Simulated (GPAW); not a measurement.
Records of electronic-structure calculations.

**Cutoff, mesh and smearing for a 6-layer slab of Fe(100)**

The cell holds 6 atoms: 6 Fe. Its edges and angles: a = 2.870 Å, b = 2.870 Å, c = 25.175 Å, α = 90.0°, β = 90.0°, γ = 90.0°. Vacuum lies along c.

| Property | Result |
| --- | --- |
| method | GPAW, PAW setups; slab in vacuum (and 1 further level or step) |
| program | GPAW 26.7.0 |
| settings of one run | mode pw, cutoff 400 eV, PBE, k mesh (11, 11), fermi-dirac smearing, smearing width 0.1 eV, nbands 140, dipole on, probe 6.8 Å, collinear spin, starting moments 2.5 2.5 2.5 2.5 2.5 2.5 μB |
| cost | 10 runs, 1.6 h in all on 1 thread of Arm Neoverse V1, shared host (the runs of this entry) |
| notes | One magnetic start was tried; another order may lie lower. The slab is only 7.1 Å thick between its outer nuclei, so the values belong to this film more than to the surface of the bulk metal. The in-plane lattice was kept as typed, which isn’t the functional’s own and leaves some strain; spin-orbit coupling and temperature are left out. |
| work function, both faces | 3.91 eV |
| dipole along the normal | -8.1e-4 e Å, near the numerical noise |

With plane waves and PBE the work function is 3.91 eV on the upper face and 3.90 eV on the lower. The measured value for this face is 4.75 eV (as compiled in "Anisotropic work function of elemental crystals", 2019, arxiv:1902.07811); the relaxed upper face lies 0.84 eV under it with PBE. Measured work functions scatter by a tenth of an eV or more between methods.

[Hosts, paths, dates, database ids (printed as entryN), source tags and the programs' standing remarks are cut or masked in the printed files.]
